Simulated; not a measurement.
# GaN (F-43m): modes against uniaxial strain along [110], part 3 of 3

Aim: how do the optical modes of GaN (F-43m) shift and split under this strain?

DFT PBE, scalar-relativistic, plane waves, PAW; PAW set soft_1.

So far, mean static dielectric tensor (ions relaxed, fixed cell): step 4 (zone-centre response at rest) 11.0.

### 8. Zone-centre modes of the member: uniaxial strain of -4 % along [110]

The zone-centre modes follow for uniaxial strain of -4 % along [110].

input.yaml reads:

```yaml
crystal:
  lattice:
    - [-0.0424143116, 2.2258518642, 2.3232754798]
    - [2.2258518642, -0.0424143116, 2.3232754798]
    - [2.1834375526, 2.1834375526, 0.0]
  atoms:
    - { symbol: "N", position: [0.2527703376, 0.2527703376, 0.2472296624] }
    - { symbol: Ga, position: [-0.0027703376, -0.0027703376, 0.0027703376] }
kpoints:
  mp_grid: { grid: [16, 16, 16] }
hamiltonian:
  xc: pbe
  pseudopotentials: { kind: paw, paw: { folder: soft_1 } }
scf:
  occupations: { method: fixed }
output:
  eigenvalues: true
phonons:
  method: dfpt
```

Started as:

```sh
$ dft run input.yaml --threads 4 --pin off --max-ram 10240MiB --backend cpu --events-out ev --progress --plain --runs-dir out
```

Numbers of over 12 decimals in the logs are rounded to 6 here.

The program printed:

```text
[...]
Crystal: 2 atoms, lattice volume = 23.013 Å³
Basis set: ecut = 420 eV, 459 PW (Γ), exchange–correlation on 48×48×48 points (8 copies of the dense FFT grid, shifted against one another)
Bands: 13, of which v1, the nominal top of the filled ones, is band 9 counted from 1 (8 counted from 0)
Symmetry: 4 space group operations
k-points: 1098 of 4096 (irreducible under 2 space group operations, time reversal used)
[...]
k-point 1: bands = [... 5 lower, -3.6213, 9.0685, 9.4564, 9.5333, 11.6347, 19.4620, 19.8560, 20.1695]
  k-point 2: bands = [... 5 lower, -3.6211, 8.1214, 9.3456, 9.3561, 12.3413, 19.3283, 19.6908, 20.2261]
  k-point 1097: bands = [... 5 lower, -2.0735, 3.1486, 6.8334, 7.3788, 13.0326, 16.7168, 20.8412, 23.4289]
[...]
ASR residual: 1.224e-4 → 0.000e0 eV/Å²; symmetrization residual: 1.454e-6 eV/Å²
  ASR residual per site (eV/Å²): 1.22e-4 2.02e-5
  Γ frequencies (cm⁻¹): 0.00 0.00 0.00 517.91 534.74 540.87
[...]
[key lines of the parts left out:]
SCF converged after 9 iterations
Free energy (F): -4167.879156 eV
Fermi energy:    9.768889 eV
```

Elapsed: 26 s, on 4 threads of Intel Xeon Platinum 8375C at 2.90GHz (Ice Lake), shared host; peak memory 1.3 GiB.

Numbers from this step:

| Quantity | Value |
| --- | --- |
| sum-rule residual before enforcement | 1.22e-4 eV/Å² |
| highest optical mode at the zone centre (no LO-TO term) | 540.9 cm⁻¹ |
| lowest optical zone-centre mode | 517.9 cm⁻¹ |

Without the LO-TO term. Patterns of degenerate modes are one choice out of their space. The modes at Γ (shares of kinetic energy by element, %):

```
mode  frequency (cm⁻¹)  symmetry  N %  Ga %
   1               0.0  acoustic   17    83
   2               0.0  acoustic   17    83
   3               0.0  acoustic   17    83
   4             517.9        B2   83    17
   5             534.7        B1   83    17
   6             540.9        A1   83    17
```

Without the LO-TO term the lowest optical mode is real, 518 cm⁻¹, and the highest lies at 540.9 cm⁻¹.

### 9. All members side by side

The members are set side by side, also those not shown above.

Stress is positive in compression; energies are extrapolated to zero smearing, and E0 is that at rest; the edges not held and the atoms are relaxed in each cell. State of the crystal along the series:

| strain (%) | stress along the axis (GPa) | free strain along [-110] (%) | free strain along [001] (%) | E - E0 (meV/atom) | gap on mesh (eV) |
| --- | --- | --- | --- | --- | --- |
| -4 | 11.73 | -0.2703 | 2.148 | 16.93 | 1.435 |
| -3 | 8.607 | -0.2101 | 1.627 | 9.35 | 1.473 |
| -2 | 5.611 | -0.1449 | 1.096 | 4.078 | 1.503 |
| -1 | 2.745 | -0.07404 | 0.5534 | 0.9957 | 1.526 |
| 0 | 0.006136 | 0 | 0 | 0 | 1.541 |
| 1 | -2.613 | 0.08028 | -0.5596 | 0.9554 | 1.474 |
| 2 | -5.106 | 0.1632 | -1.131 | 3.773 | 1.407 |
| 3 | -7.476 | 0.2498 | -1.712 | 8.343 | 1.34 |
| 4 | -9.722 | 0.3395 | -2.301 | 14.56 | 1.273 |

Without the LO-TO term; optical modes are counted from below at rest and tracked from member to member by their patterns, and modes that stay within 0.3 cm⁻¹ of each other stand once; labels, where given, are those at rest; the edges not held and the atoms are relaxed in each cell. Optical modes along the series:

```
strain (%)  optical mode 1 T2, moving along [110] (cm⁻¹)  optical mode 2 T2, moving along [001] (cm⁻¹)  optical mode 3 T2, moving along [-110] (cm⁻¹)
        -4                                         534.7                                         540.9                                          517.9
        -3                                         531.3                                         534.4                                          516.9
        -2                                           527                                         528.1                                          516.3
        -1                                         521.9                                           522                                            516
         0                                           516                                           516                                            516
         1                                         509.3                                         510.2                                          516.3
         2                                         501.8                                         504.6                                            517
         3                                         493.6                                         499.2                                            518
         4                                         484.6                                         494.1                                          519.3
```

Value and slope at zero strain of a cubic (a lower polynomial where under five rows exist) through the rows within 2 % of rest. Slopes at rest:

| mode | frequency (cm⁻¹) | shift per percent of strain (cm⁻¹) | shift per GPa of compressive stress (cm⁻¹) |
| --- | --- | --- | --- |
| optical mode 1 T2, moving along [110] | 516 | -6.3 | 2.35 |
| optical mode 2 T2, moving along [001] | 516 | -5.89 | 2.2 |
| optical mode 3 T2, moving along [-110] | 516 | 0.18 | -0.07 |

### 10. What came out

```
members                                                          : 9
highest optical mode at the zone centre (no LO-TO term), at rest : 516.0 cm⁻¹
Young’s modulus along [110]                                      : 268 GPa
optical mode 1 T2, moving along [110], shift per percent         : -6.30 cm⁻¹
optical mode 2 T2, moving along [001], shift per percent         : -5.89 cm⁻¹
optical mode 3 T2, moving along [-110], shift per percent        : 0.18 cm⁻¹
```

**Reading.** The stress changes by 2.68 GPa for each percent, a Young’s modulus of 268 GPa along [110]. For each percent the free edges respond with 0.08 % along [-110] and -0.56 % along [001]. The strain lowers the symmetry: the level at 516.0 cm⁻¹ splits, into 534.7, 540.9 and 517.9 cm⁻¹ at -4 %. Within 2 % of rest optical mode 3 T2, moving along [-110] bends away from a straight line, so a single slope holds only near rest. The fastest shift in the table of slopes is -6.3 cm⁻¹ for each percent (optical mode 1 T2, moving along [110]), or 2.4 cm⁻¹ for each GPa of compressive stress. For small strain, the measured shift of a line that Raman or infrared light can see, divided by its slope, estimates the stress, if the state of stress is of this kind. For infrared-active modes these slopes hold for the transverse lines; longitudinal ones carry the field and shift otherwise. These are harmonic frequencies at zero temperature: anharmonic shifts, linewidths and thermal expansion are left out. Only the zone centre was solved, so an instability at another wavevector cannot show here.

[Logs are printed without paths, hosts, clocks, repeated set-up lines and the standing remarks that a program may print on its own settings, such as how far it seeks lower states.]

[Hosts, paths, dates, database ids (printed as entryN), source tags and the programs' standing remarks are cut or masked in the printed files.]
